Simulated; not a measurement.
# The vacancy V_O in Na3BrO (Pm-3m) at charge −1

Aim: the structure, spin and electronic states of V_O in Na3BrO (Pm-3m) with charge −1. The model is a cell of 60 host atoms with 1 O taken out.

Program: an electronic-structure code. Level of theory: plane-wave PAW DFT, PBEsol; relaxation and single points of a defect supercell at fixed charge in a uniform background. Results are calculated unless marked as measured.

### Step 1. Set-up

The cell holds 59 atoms: 36 Na, 12 Br and 11 O. Cell: a = 10.156 Å, b = 12.847 Å, c = 9.084 Å, α = 90.0°, β = 90.0°, γ = 108.4°. It derives from Na3BrO (space group Pm-3m). Nearest the centre at fractional (0.667, 0.417, 0.750): Na18 at 2.27 Å, Na9 at 2.27 Å, Na50 at 2.27 Å, Na24 at 2.27 Å, Na20 at 2.27 Å, Na46 at 2.27 Å, Br39 at 3.93 Å, Br54 at 3.93 Å. The cell carries charge −1.

The host's dielectric constants go in as inputs: 3.26 for the electrons alone, 9.40 with the ions, from a response run on this crystal (DFPT, PBEsol) at that run's own cell.

The cell's shortest repeat is 9.1 Å.

Spin is on, and the cell's moment is fixed at 1 μB.

### Step 2. Geometry, PBEsol

Each atom starts 0.05 Å or so off its site in a random direction: a symmetric start keeps its symmetry, and would miss off-centre moves and Jahn–Teller distortions. Forces are taken at one point at (¼, ¼, ¼). The cell holds 1 electron more than the neutral one, with a uniform background that keeps it neutral on the whole. The electron count is odd, so at least one spin is unpaired; this run locks the moment at 1 μB.

qm1_M1.relax/input.yaml

```yaml
crystal:
  lattice:
    - [9.08406599, 4.54203299, 0.0]
    - [-9.08406599, 9.08406599, 0.0]
    - [0.0, 0.0, 9.08406599]
  atoms:
    - { symbol: Na, position: [0.16666667, 0.16666667, 0.25] }
    - { symbol: Na, position: [0.5, 0.0, 0.25] }
    - { symbol: Na, position: [0.83333333, 0.33333333, 0.25] }
    - { symbol: Na, position: [0.16666667, 0.41666667, 0.25] }
    - { symbol: Na, position: [0.5, 0.25, 0.25] }
    - { symbol: Na, position: [0.83333333, 0.08333333, 0.25] }
    - { symbol: Na, position: [0.0, 0.25, 0.0] }
    - { symbol: Na, position: [0.33333333, 0.08333333, 0.0] }
    - { symbol: Na, position: [0.66666667, 0.41666667, 0.0] }
    - { symbol: Br, position: [0.0, 0.0, 0.0] }
    - { symbol: Br, position: [0.33333333, 0.33333333, 0.0] }
    - { symbol: Br, position: [0.66666667, 0.16666667, 0.0] }
    - { symbol: O, position: [0.0, 0.25, 0.25] }
    - { symbol: O, position: [0.33333333, 0.08333333, 0.25] }
    - { symbol: O, position: [0.66666667, 0.41666667, 0.25] }
    - { symbol: Na, position: [0.16666667, 0.16666667, 0.75] }
    - { symbol: Na, position: [0.5, 0.0, 0.75] }
    - { symbol: Na, position: [0.83333333, 0.33333333, 0.75] }
    - { symbol: Na, position: [0.16666667, 0.41666667, 0.75] }
    - { symbol: Na, position: [0.5, 0.25, 0.75] }
    - { symbol: Na, position: [0.83333333, 0.08333333, 0.75] }
    - { symbol: Na, position: [0.0, 0.25, 0.5] }
    - { symbol: Na, position: [0.33333333, 0.08333333, 0.5] }
    - { symbol: Na, position: [0.66666667, 0.41666667, 0.5] }
    - { symbol: Br, position: [0.0, 0.0, 0.5] }
    - { symbol: Br, position: [0.33333333, 0.33333333, 0.5] }
    - { symbol: Br, position: [0.66666667, 0.16666667, 0.5] }
    - { symbol: O, position: [0.0, 0.25, 0.75] }
    - { symbol: O, position: [0.33333333, 0.08333333, 0.75] }
    - { symbol: Na, position: [0.16666667, 0.66666667, 0.25] }
    - { symbol: Na, position: [0.5, 0.5, 0.25] }
    - { symbol: Na, position: [0.83333333, 0.83333333, 0.25] }
    - { symbol: Na, position: [0.16666667, 0.91666667, 0.25] }
    - { symbol: Na, position: [0.5, 0.75, 0.25] }
    - { symbol: Na, position: [0.83333333, 0.58333333, 0.25] }
    - { symbol: Na, position: [0.0, 0.75, 0.0] }
    - { symbol: Na, position: [0.33333333, 0.58333333, 0.0] }
    - { symbol: Na, position: [0.66666667, 0.91666667, 0.0] }
    - { symbol: Br, position: [0.0, 0.5, 0.0] }
    - { symbol: Br, position: [0.33333333, 0.83333333, 0.0] }
    - { symbol: Br, position: [0.66666667, 0.66666667, 0.0] }
    - { symbol: O, position: [0.0, 0.75, 0.25] }
    - { symbol: O, position: [0.33333333, 0.58333333, 0.25] }
    - { symbol: O, position: [0.66666667, 0.91666667, 0.25] }
    - { symbol: Na, position: [0.16666667, 0.66666667, 0.75] }
    - { symbol: Na, position: [0.5, 0.5, 0.75] }
    - { symbol: Na, position: [0.83333333, 0.83333333, 0.75] }
    - { symbol: Na, position: [0.16666667, 0.91666667, 0.75] }
    - { symbol: Na, position: [0.5, 0.75, 0.75] }
    - { symbol: Na, position: [0.83333333, 0.58333333, 0.75] }
    - { symbol: Na, position: [0.0, 0.75, 0.5] }
    - { symbol: Na, position: [0.33333333, 0.58333333, 0.5] }
    - { symbol: Na, position: [0.66666667, 0.91666667, 0.5] }
    - { symbol: Br, position: [0.0, 0.5, 0.5] }
    - { symbol: Br, position: [0.33333333, 0.83333333, 0.5] }
    - { symbol: Br, position: [0.66666667, 0.66666667, 0.5] }
    - { symbol: O, position: [0.0, 0.75, 0.75] }
    - { symbol: O, position: [0.33333333, 0.58333333, 0.75] }
    - { symbol: O, position: [0.66666667, 0.91666667, 0.75] }
  host:
    repeats: [1, 2, 2]
    atoms:
      - { symbol: Na, position: [0.16666667, 0.33333333, 0.5] }
      - { symbol: Na, position: [0.5, 0.0, 0.5] }
      # ... 13 more atoms of the perfect host
total_charge: -1
basis:
  ecutwfc: 420
  xc_grid: 2
hamiltonian:
  xc: pbesol
kpoints:
  mp_grid: { grid: [1, 1, 1], shift: [0.25, 0.25, 0.25] }
magnetization:
  spin_polarized: true
  initial_magnetization: 1
  spin_locking: { lock_magnetization: hard }
scf:
  occupations: { method: fixed }
  max_iter: 60
output:
  forces: true
  charged_corrections:
    epsilon: 3.26
    static_epsilon: 9.4
    defect_position: [0.666667, 0.416667, 0.75]
relax:
  f_tol: 0.02
  max_steps: 80
  random_displacement: { amplitude: 0.05, seed: 5752 }
checkpoint:
  write: "../qm1_M1.relax.run"
  compress: false
  write_wavefunctions: true
  write_every: 100000
```

Started as:

```sh
$ dft run input.yaml --threads 4 --pin off --max-ram 14131MiB --backend cpu --events-out ev --progress --plain --runs-dir out
```

Numbers of over 12 decimals in the logs are rounded to 6 here.

What it wrote:

```text
[... repeated set-up lines and file paths are left out, and long positions are rounded to six places ...]
Engine: dft, aarch64-unknown-linux-gnu
Pseudopotentials: kind: paw
Pseudopotential: Na, paw, valence charge 9, recommended cutoff 420 eV (normal), Na.paw
Pseudopotential: Br, paw, valence charge 7, recommended cutoff 420 eV (normal), Br.paw
Pseudopotential: O, paw, valence charge 6, recommended cutoff 420 eV (normal), O.paw
Functional definition: PBEsol
  exchange = pbesol_x
  correlation = pbesol_c
Crystal: 59 atoms, lattice volume = 1124.429 Å³
Basis set: ecut = 420 eV, 22007 PW (Γ), exchange–correlation on 144×180×128 points (8 copies of the dense FFT grid, shifted against one another)
Bands: 297, of which v1, the nominal top of the filled ones, is band 238 counted from 1 (237 counted from 0)
Symmetry: 1 space group operations
k-points: 1
Non-local potential: Na, projectors of the file, l = 0: 3, l = 1: 2, l = 2: 1
Non-local potential: Br, projectors of the file, l = 0: 2, l = 1: 2, l = 2: 2
Non-local potential: O, projectors of the file, l = 0: 2, l = 1: 2, l = 2: 1
PAW form: soft (Blöchl's): semilocal exchange-correlation on the pseudo side does not see the compensation charge
PAW frozen core: Na, regenerated for the run's functional, and the local potential with it (the file was generated under x = pbe(κ = 0.804, μ = 0.219515), c = pbe(β = 0.066725))
PAW frozen core: Br, regenerated for the run's functional, and the local potential with it (the file was generated under x = pbe(κ = 0.804, μ = 0.219515), c = pbe(β = 0.066725))
PAW frozen core: O, regenerated for the run's functional, and the local potential with it (the file was generated under x = pbe(κ = 0.804, μ = 0.219515), c = pbe(β = 0.066725))
PAW one-centre angular grid: Na, 110 points (default); XC on 64 Gauss nodes
PAW one-centre angular grid: Br, 110 points (default); XC on 64 Gauss nodes
PAW one-centre angular grid: O, 110 points (default); XC on 64 Gauss nodes
Initial density: superposition of atomic densities (chi_scale 0.1, normalization cell, long waves kept (reshape's long-wave potential 0.43 eV rms))
Starting moments: Σ|m| = 1 μB on 59 of 59 sites
Initial wavefunctions: pseudopotential atomic-orbital guess
Functional: x = pbesol(κ = 0.804, μ = 0.123457), c = pbesol(β = 0.046)
SCF iter   1: F=—  HF=-92210.908553 eV  |F-HF|=—  |Δ(HF+E_count)|=         —  Δρ=3.63e-2 (↑3.47e-2 ↓3.63e-2)  dr2=7.45e1  dr2_m=2.71e-2  M=1.000 μB ∫|m|=1.003 μB  β_m=0.30  ethr=3.10e-3  ⟨swp⟩=5.0  Hψ=1948  notcnv=0  defer=112
preconditioner: auto → Resta (q_TF=auto, 2.363 Å⁻¹)  ε∞=4.3  [insulator: Δε(μ)=0.184 eV  Ē_g=7.233 eV  n_scr=252 (ndim 8)  ℏωp=13.1 eV  f_vac=0.000  ε∞_Penn≈4.3]
spin=Collinear: Resta preconditioning applied to the charge; magnetization (m = ρ↑ − ρ↓) channel mixes plain (no charge-response kernel on spin).
SCF iter   2: F=—  HF=-92194.385119 eV  |F-HF|=—  |Δ(HF+E_count)|=    1.65e1  Δρ=2.08e-2 (↑1.94e-2 ↓2.08e-2)  dr2=3.08e1  dr2_m=1.04e-2  M=1.000 μB ∫|m|=1.004 μB  β_m=0.51  ethr=3.10e-3  ⟨swp⟩=4.0  Hψ=1123  notcnv=0  defer=114
SCF iter   3: F=—  HF=-92183.243274 eV  |F-HF|=—  |Δ(HF+E_count)|=    1.11e1  Δρ=7.77e-3 (↑7.68e-3 ↓7.77e-3)  dr2=3.56e0  dr2_m=1.11e-3  M=1.000 μB ∫|m|=1.022 μB  β_m=0.57  ethr=3.10e-3  ⟨swp⟩=3.5  Hψ=903  notcnv=0  defer=115
SCF iter   4: F=—  HF=-92182.099788 eV  |F-HF|=—  |Δ(HF+E_count)|=    1.14e0  Δρ=3.43e-3 (↑3.33e-3 ↓3.43e-3)  dr2=9.98e-1  dr2_m=2.77e-4  M=1.000 μB ∫|m|=1.032 μB  β_m=0.65  ethr=7.50e-4  ⟨swp⟩=2.0  Hψ=800  notcnv=0  defer=115
SCF iter   5: F=—  HF=-92181.856265 eV  |F-HF|=—  |Δ(HF+E_count)|=   2.44e-1  Δρ=1.08e-3 (↑1.06e-3 ↓1.08e-3)  dr2=5.68e-2  dr2_m=5.30e-5  M=1.000 μB ∫|m|=1.042 μB  β_m=0.82  ethr=2.10e-4  ⟨swp⟩=2.0  Hψ=633  notcnv=0  defer=115
SCF iter   6: F=—  HF=-92181.873025 eV  |F-HF|=—  |Δ(HF+E_count)|=   1.68e-2  Δρ=6.69e-4 (↑6.64e-4 ↓6.69e-4)  dr2=1.87e-2  dr2_m=3.06e-6  M=1.000 μB ∫|m|=1.043 μB  β_m=0.70  ethr=1.20e-5  ⟨swp⟩=3.0  Hψ=826  notcnv=0  defer=115
SCF iter   7: F=—  HF=-92181.871248 eV  |F-HF|=—  |Δ(HF+E_count)|=   1.78e-3  Δρ=2.58e-4 (↑2.58e-4 ↓2.56e-4)  dr2=3.11e-3  dr2_m=1.56e-6  M=1.000 μB ∫|m|=1.043 μB  β_m=0.65  ethr=3.94e-6  ⟨swp⟩=2.0  Hψ=655  notcnv=0  defer=115
SCF iter   8: F=—  HF=-92181.872049 eV  |F-HF|=—  |Δ(HF+E_count)|=   8.01e-4  Δρ=6.08e-5 (↑6.08e-5 ↓6.01e-5)  dr2=1.71e-4  dr2_m=2.32e-7  M=1.000 μB ∫|m|=1.043 μB  β_m=0.75  ethr=6.55e-7  ⟨swp⟩=2.0  Hψ=651  notcnv=0  defer=115
SCF iter   9: F=—  HF=-92181.872235 eV  |F-HF|=—  |Δ(HF+E_count)|=   1.86e-4  Δρ=1.84e-5 (↑1.84e-5 ↓1.83e-5)  dr2=1.81e-5  dr2_m=2.60e-8  M=1.000 μB ∫|m|=1.043 μB  β_m=0.88  ethr=3.61e-8  ⟨swp⟩=2.0  Hψ=629  notcnv=0  defer=115
SCF iter  10: F=-92181.872253 eV  HF=-92181.872255 eV  |F-HF|=2.23e-6  |Δ(HF+E_count)|=   2.09e-5  Δρ=9.15e-6 (↑9.15e-6 ↓9.14e-6)  dr2=3.38e-6  dr2_m=8.02e-10  M=1.000 μB ∫|m|=1.043 μB  ethr=2.11e-9  ⟨swp⟩=4.0  Hψ=1659  notcnv=0
SCF 1 converged in 10 iterations: F = -92181.872253 eV  dr2 = 3.38e-6
  greatest PAW one-centre occupation: 0.999 electrons in one spin orbital (limit 2), on the Na atom at site 49 (counted from 0), in its partial waves of l = 0
relax step   1: F+E_penalty+E_count = -92181.87225322 eV  Δ(F+E_penalty+E_count) = +0.000e0 eV  max|allowed force component| = 6.207e-1 eV/Å  Δτ_max = 0.0000 Å  (10 SCF iters, dr2 threshold 1.00e-5 eV, accepted)
[... the SCF cycles and remarks between the steps are left out from here to the last step ...]
relax step   2: F+E_penalty+E_count = -92182.17845485 eV  Δ(F+E_penalty+E_count) = -3.062e-1 eV  max|allowed force component| = 2.212e-1 eV/Å  Δτ_max = 0.1660 Å  (7 SCF iters, dr2 threshold 2.41e-5 eV, accepted)
relax step   3: F+E_penalty+E_count = -92182.24390595 eV  Δ(F+E_penalty+E_count) = -6.545e-2 eV  max|allowed force component| = 2.804e-2 eV/Å  Δτ_max = 0.0657 Å  (7 SCF iters, dr2 threshold 3.06e-6 eV, accepted)
SCF iter   1: F=—  HF=-92182.246700 eV  |F-HF|=—  |Δ(HF+E_count)|=         —  Δρ=2.83e-4 (↑2.66e-4 ↓2.83e-4)  dr2=3.94e-3  dr2_m=4.57e-6  M=1.000 μB ∫|m|=1.043 μB  β_m=0.30  ethr=7.66e-6  ⟨swp⟩=5.0  Hψ=988  notcnv=0  defer=115
SCF iter   2: F=—  HF=-92182.246016 eV  |F-HF|=—  |Δ(HF+E_count)|=   6.84e-4  Δρ=1.99e-4 (↑1.85e-4 ↓1.99e-4)  dr2=1.80e-3  dr2_m=2.21e-6  M=1.000 μB ∫|m|=1.043 μB  β_m=0.61  ethr=8.29e-7  ⟨swp⟩=1.0  Hψ=636  notcnv=0  defer=115
SCF iter   3: F=—  HF=-92182.245409 eV  |F-HF|=—  |Δ(HF+E_count)|=   6.08e-4  Δρ=5.75e-5 (↑5.62e-5 ↓5.75e-5)  dr2=1.41e-4  dr2_m=6.22e-8  M=1.000 μB ∫|m|=1.043 μB  β_m=0.54  ethr=3.79e-7  ⟨swp⟩=2.0  Hψ=885  notcnv=0  defer=115
SCF iter   4: F=—  HF=-92182.245389 eV  |F-HF|=—  |Δ(HF+E_count)|=   2.00e-5  Δρ=1.59e-5 (↑1.57e-5 ↓1.59e-5)  dr2=1.42e-5  dr2_m=2.85e-8  M=1.000 μB ∫|m|=1.043 μB  β_m=0.64  ethr=2.97e-8  ⟨swp⟩=2.0  Hψ=651  notcnv=0  defer=106
SCF iter   5: F=—  HF=-92182.246129 eV  |F-HF|=—  |Δ(HF+E_count)|=   7.41e-4  Δρ=4.18e-6 (↑3.97e-6 ↓4.18e-6)  dr2=1.31e-6  dr2_m=4.01e-9  M=1.000 μB ∫|m|=1.043 μB  β_m=0.78  ethr=3.00e-9  ⟨swp⟩=2.0  Hψ=880  notcnv=0  defer=106
SCF iter   6: F=—  HF=-92182.246129 eV  |F-HF|=—  |Δ(HF+E_count)|=   4.29e-8  Δρ=2.36e-6 (↑2.36e-6 ↓2.32e-6)  dr2=2.50e-7  dr2_m=2.39e-10  M=1.000 μB ∫|m|=1.043 μB  β_m=0.71  ethr=2.75e-10  ⟨swp⟩=2.0  Hψ=883  notcnv=0  defer=106
SCF iter   7: F=-92182.246129 eV  HF=-92182.246129 eV  |F-HF|=3.63e-8  |Δ(HF+E_count)|=   1.64e-8  Δρ=1.23e-6 (↑1.21e-6 ↓1.23e-6)  dr2=6.32e-8  dr2_m=6.15e-11  M=1.000 μB ∫|m|=1.043 μB  ethr=2.11e-11  ⟨swp⟩=4.0  Hψ=1473  notcnv=0
SCF 4 converged in 7 iterations: F = -92182.246129 eV  dr2 = 6.32e-8
relax step   4: F+E_penalty+E_count = -92182.24612928 eV  Δ(F+E_penalty+E_count) = -2.223e-3 eV  max|allowed force component| = 8.341e-3 eV/Å  Δτ_max = 0.0140 Å  (7 SCF iters, accepted)
NSCF: frozen V_eff on 1 k-points
the band table was solved once a step of the walk had ended and its energy, with any forces and stress, was formed, with the checks that follow a solve (2514 applications of the Hamiltonian). They found nothing against the state; [...]
SCF converged after 7 iterations
Stability checked in part: among states of this total moment the steps that led to this state did not find it unstable. No probe was made; neither looks for a lower state of another moment (fixed_total_moment; see scf.lower_state_search)
Magnetization: 1.0000 μB (238.0000 up, 237.0000 down)
Absolute magnetization: 1.0471 μB (∫|ρ↑−ρ↓|, with the PAW one-centre terms)
Spin contamination: 0.0007 ħ² per cell (⟨S²⟩ above its minimum at these occupations)
Per-site moments (μB) at R_I (Å): [(0.00267487, 0.935964), (0.00285415, 0.933966), (0.00129727, 0.931926), [... 56 left out ...]
Free energy (F): -92182.246129 eV
Harris-Foulkes:  -92182.246129 eV  (|F-HF|=3.63e-8)
Internal energy: -92182.246129 eV  (E = F + TS)
E sigma→0 (E₀):  -92182.246129 eV
Fermi energy:    6.294733 (↑ 6.294733, ↓ 5.121646) eV
--- Per-component energies (eV) ---
  E_band       = -7606.201965
  E_kinetic    = 7900.675617
  E_local      = -53843.104395  (includes V_loc(G=0)·N_el)
  E_nonlocal   = 5562.099026
  E_hartree    = 19400.746150
  E_xc         = -5354.552497
  E_vxc        = -4105.066600  (∫ρ·V_xc dr)
  E_paw        = -37226.430014  (= ΣΔE_a)
  E_vpaw       = -1922.334901  (= ΣTr[D̂ρ^β])
  E_aug_tail   = 0.025788  (compensation charges beyond the density's cutoff)
  E_ewald      = -28625.170192
  E_core_change = 3.464387  (= ΣΔE_core)
  E_smearing   = -0.000000  (= −TS)
  E_closure    = 0.000000  (closes the sum)
  E_deformation_potential = -11.322398  (in the stress; not in F)
  Σ components = -92182.246129   (vs F -92182.246129, Δ=0.00e0)
--- Forces (eV/Å), atoms counted from 1 ---
  atom   1  Na     0.00414499     0.00087288    -0.00244744
  atom   2  Na    -0.00160917     0.00136671    -0.00174470
  [... 6 atoms left out ...]
  atom   9  Na    -0.00111580    -0.00356627    -0.00210693
  [... 8 atoms left out ...]
  atom  18  Na    -0.00209730    -0.00267618    -0.00005532
  [... 1 atom left out ...]
  atom  20  Na    -0.00093058     0.00194014     0.00834049
  [... 3 atoms left out ...]
  atom  24  Na     0.00210379     0.00189830    -0.00050666
  [... 14 atoms left out ...]
  atom  39  Br    -0.00063402     0.00162794    -0.00193276
  [... 1 atom left out ...]
  atom  41  Br     0.00235059     0.00005792     0.00026464
  [... 4 atoms left out ...]
  atom  46  Na     0.00109624    -0.00107096     0.00087742
  [... 3 atoms left out ...]
  atom  50  Na     0.00310527    -0.00018157    -0.00265043
  [... 3 atoms left out ...]
  atom  54  Br     0.00198794     0.00104976    -0.00062750
  [... 1 atom left out ...]
  atom  56  Br    -0.00044109     0.00057651    -0.00084506
  [... 3 atoms left out ...]
  max |Σ_I F_I| component: 4.28e-5 eV/Å
--- Charged-cell corrections in eV (Makov–Payne, q = -1.000 e, ε = 9.400) ---
  F (periodic)     = -92182.246129  (uncorrected; the corrections below are reported, never added to it)
  E_corr1          = +0.204511  (monopole, q²α_M/2εL)
  F Makov-Payne    = -92182.041618  (F + E_corr1; no measured alignment; for a localised charge, not one spread in a band: unchecked)
  no potential alignment in this run, which stands beside a crystal: run the host's input off dft write-host-input, and read the two finished runs by dft place-levels (neither reads a slab, a wire or a sheet, whose cell leaves a vacuum)
--- Band table (eV) ---
  k-point 0 ↑: bands = ["-46.8641", "-46.8631", "-46.8290", "-46.8269", [... 289 left out ...] "11.0607", "11.0782", "11.1252", "11.1460"]
  k-point 0 ↓: bands = ["-46.8622", "-46.8612", "-46.8266", "-46.8245", [... 289 left out ...] "11.1289", "11.1336", "11.1759", "11.2101"]
--- Relaxed structure (4 steps of the walk, 4 accepted, 0 SCFs on fresh bases) ---
  F+E_penalty+E_count = -92182.24612928 eV   max|allowed force component| = 8.341e-3 eV/Å
  atoms:
    - { symbol: Na, position: [0.166132, 0.165731, 0.250507] }
    - { symbol: Na, position: [0.499839, -0.001090, 0.250782] }
    [... 6 atoms left out ...]
    - { symbol: Na, position: [0.666830, 0.416264, 0.007787] }
    [... 8 atoms left out ...]
    - { symbol: Na, position: [0.840090, 0.329666, 0.749907] }
    [... 1 atom left out ...]
    - { symbol: Na, position: [0.493385, 0.242388, 0.748973] }
    [... 3 atoms left out ...]
    - { symbol: Na, position: [0.666164, 0.416386, 0.493259] }
    [... 14 atoms left out ...]
    - { symbol: Br, position: [0.003746, 0.498818, 0.003722] }
    [... 1 atom left out ...]
    - { symbol: Br, position: [0.663624, 0.667203, 0.003417] }
    [... 4 atoms left out ...]
    - { symbol: Na, position: [0.493403, 0.503419, 0.750950] }
    [... 3 atoms left out ...]
    - { symbol: Na, position: [0.839396, 0.590269, 0.750893] }
    [... 3 atoms left out ...]
    - { symbol: Br, position: [0.002070, 0.499597, 0.497948] }
    [... 1 atom left out ...]
    - { symbol: Br, position: [0.665808, 0.668435, 0.497663] }
    [... 3 atoms left out ...]
```

It took 2.3 min on 4 threads of Arm Neoverse V1, shared host; peak memory 3.5 GiB; 9 min of CPU time.

The steps of the relaxation:

```csv
step,energy less that of the first step (eV),largest force component (eV/Å)
1,0.0000,0.6207
2,-0.3062,0.2212
3,-0.3717,0.0280
4,-0.3739,0.0083
```

The atoms that moved most (Å, from the sites as typed, ahead of the random displacement, the mean shift of all atoms taken out):

```csv
atom,dx,dy,dz,length
Na20,0.007,-0.095,-0.013,0.096
Na50,-0.010,0.095,0.005,0.096
Na46,-0.093,0.006,0.005,0.093
Na18,0.093,0.002,-0.004,0.093
Na9,0.003,0.002,0.067,0.067
Na24,-0.004,0.000,-0.065,0.065
Br39,0.043,0.011,0.030,0.054
Br26,-0.043,-0.012,-0.029,0.053
```

The largest force component ends at 0.0083 eV/Å, within the tolerance of 0.02 eV/Å. The energy fell by 0.37 eV, counted from the randomly displaced start.

Neighbours of the ideal centre at the end:

```csv
atom,distance (Å)
Na24,2.332
Na9,2.342
Na50,2.362
Na46,2.362
Na18,2.366
Na20,2.370
Br54,3.961
Br41,3.965
Br56,3.967
Br11,3.967
Br27,3.969
Br12,3.976
Br26,3.981
Br39,3.983
```

(Part 1 of 2 ends here.)

[Logs are printed without paths, hosts, clocks, repeated set-up lines and the standing remarks that a program may print on its own settings, such as how far it seeks lower states.]

[Hosts, paths, dates, database ids (printed as entryN), source tags and the programs' standing remarks are cut or masked in the printed files.]

[A defect's name tells the site on which it was built; relaxed atoms can leave that site.]

[For some hosts the program warned that the k-mesh of the response run may be too coarse for force constants and the static dielectric constant; such warnings are not shown here.]
